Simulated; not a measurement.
**V_Mg (−1) in a 32-atom cell of MgS (F-43m)**

One charge state (−1) of a vacancy in MgS (F-43m), run in a cell of 32 host atoms with 1 Mg taken out.

Calculated with an electronic-structure code; plane-wave PAW DFT, PBEsol; relaxation of all atoms of a supercell at fixed charge in a uniform background.

The cell holds 31 atoms: 15 Mg and 16 S. Cell: a = 9.789 Å, b = 9.789 Å, c = 9.789 Å, α = 109.5°, β = 109.5°, γ = 109.5°. It derives from MgS (space group F-43m). Nearest the centre at fractional (0.250, 0.500, 0.250): S22 at 2.45 Å, S17 at 2.45 Å, S26 at 2.45 Å, S23 at 2.45 Å, Mg3 at 4.00 Å, Mg4 at 4.00 Å, Mg6 at 4.00 Å, Mg9 at 4.00 Å. The cell carries charge −1.

The host's dielectric constants go in as inputs: 4.14 for the electrons alone, 6.69 with the ions, from a response run on this crystal (DFPT, PBEsol) at that run's own cell.

The cell's shortest repeat is 9.8 Å.

The run is spin-polarised, with the moment locked to 1 μB.

```json
{"charge": "−1", "total moment": "1.00 μB, locked in the input", "energy gained in the first finished relaxation of this state as set up": "0.38 eV, from the randomly displaced start", "largest displacement from the ideal sites": "0.07 Å", "atoms nearest to the centre": "S 2.46, S 2.46, S 2.46, S 2.47, Mg 3.92, Mg 3.92, Mg 3.93, Mg 3.93, Mg 3.93, Mg 3.93, Mg 3.94, Mg 3.94 Å"}
```

What this shows: At charge −1 the cell relaxes by 0.38 eV from its start (a figure that depends in part on that start) in its first finished relaxation; after the last one (PBEsol) atoms stand up to 0.07 Å from the ideal sites. The energy fell by 0.375 eV from the randomly displaced start; against the sites as typed, Mg15 ends farthest off, by 0.07 Å, once the mean shift is taken out. The character of the states at the filling edge was not obtained, because no run with that analysis finished for this charge. Keep in mind: one k-point off the zone centre stands for the whole zone; PBEsol makes the gap too small and tends to spread out bound carriers.

Q: Write an input and a launch command for the first run that leads to these results.

A: The input that was run:

File qm1_M1.relax/input.yaml:

```yaml
crystal:
  lattice:
    - [-5.6515324, 5.6515324, -5.6515324]
    - [5.6515324, 5.6515324, 5.6515324]
    - [5.6515324, -5.6515324, -5.6515324]
  atoms:
    - { symbol: Mg, position: [0.0, 0.0, 0.0] }
    - { symbol: Mg, position: [0.0, 0.25, 0.75] }
    - { symbol: Mg, position: [0.0, 0.5, 0.5] }
    - { symbol: Mg, position: [0.0, 0.75, 0.25] }
    - { symbol: Mg, position: [0.25, 0.0, 0.75] }
    - { symbol: Mg, position: [0.25, 0.25, 0.5] }
    - { symbol: Mg, position: [0.25, 0.5, 0.25] }
    - { symbol: Mg, position: [0.25, 0.75, 0.0] }
    - { symbol: Mg, position: [0.5, 0.0, 0.5] }
    - { symbol: Mg, position: [0.5, 0.25, 0.25] }
    - { symbol: Mg, position: [0.5, 0.5, 0.0] }
    - { symbol: Mg, position: [0.5, 0.75, 0.75] }
    - { symbol: Mg, position: [0.75, 0.0, 0.25] }
    - { symbol: Mg, position: [0.75, 0.25, 0.0] }
    - { symbol: Mg, position: [0.75, 0.5, 0.75] }
    - { symbol: Mg, position: [0.75, 0.75, 0.5] }
    - { symbol: S, position: [0.0, 0.0, 0.25] }
    - { symbol: S, position: [0.0, 0.25, 0.0] }
    - { symbol: S, position: [0.0, 0.5, 0.75] }
    - { symbol: S, position: [0.0, 0.75, 0.5] }
    - { symbol: S, position: [0.25, 0.0, 0.0] }
    - { symbol: S, position: [0.25, 0.25, 0.75] }
    - { symbol: S, position: [0.25, 0.5, 0.5] }
    - { symbol: S, position: [0.25, 0.75, 0.25] }
    - { symbol: S, position: [0.5, 0.0, 0.75] }
    - { symbol: S, position: [0.5, 0.25, 0.5] }
    - { symbol: S, position: [0.5, 0.5, 0.25] }
    - { symbol: S, position: [0.5, 0.75, 0.0] }
    - { symbol: S, position: [0.75, 0.0, 0.5] }
    - { symbol: S, position: [0.75, 0.25, 0.25] }
    - { symbol: S, position: [0.75, 0.5, 0.0] }
    - { symbol: S, position: [0.75, 0.75, 0.75] }
  supercell: [1, 1, 1]
  defects: [{ vacancy: 6 }]
total_charge: -1
basis:
  ecutwfc: 420
  xc_grid: 2
hamiltonian:
  xc: pbesol
kpoints:
  mp_grid: { grid: [1, 1, 1], shift: [0.25, 0.25, 0.25] }
magnetization:
  spin_polarized: true
  initial_magnetization: 1
  spin_locking: { lock_magnetization: hard }
scf:
  occupations: { method: fixed }
  max_iter: 100
output:
  forces: true
  charged_corrections:
    epsilon: 4.14
    static_epsilon: 6.69
    defect_position: [0.25, 0.5, 0.25]
relax:
  f_tol: 0.02
  max_steps: 60
  random_displacement: { amplitude: 0.05, seed: 6192 }
checkpoint:
  write: "../qm1_M1.relax.run"
  compress: false
  write_wavefunctions: true
  write_every: 100000
```

Run with:

```console
dft run input.yaml --threads 4 --pin off --max-ram 9420MiB --backend cpu --events-out ev --progress --plain --runs-dir out
```

Measured cost of this study's runs, whether or not they are used above (PBEsol, spin-polarised, Mg15S16, 31 atoms, charge -1, cutoff 420 eV), all on 4 threads of Intel Xeon Platinum 8259CL at 2.50GHz (Skylake/Cascade Lake), shared host:

| run | k-mesh | runs | wall time |
| --- | --- | --- | --- |
| relaxation of atoms | 1×1×1 | 1 | 1.7 min |
| SCF, from a saved state | 1×1×1 | 2 | 8.8 to 11 s each |
| SCF, from a saved state | 2×2×2 | 2 | 51 s to 2 min each |
| SCF, from a saved state | 3×3×3 | 1 | 5.7 min |
| SCF, from a saved state | 4×4×4 | 1 | 13 min |

Each time is that of one step. Some steps read the files of earlier runs, which need not all be listed here.

[Logs are printed without paths, hosts, clocks, repeated set-up lines and the standing remarks that a program may print on its own settings, such as how far it seeks lower states.]

[Hosts, paths, dates, database ids (printed as entryN), source tags and the programs' standing remarks are cut or masked in the printed files.]

[A defect's name tells the site on which it was built; relaxed atoms can leave that site.]

[For some hosts the program warned that the k-mesh of the response run may be too coarse for force constants and the static dielectric constant; such warnings are not shown here.]
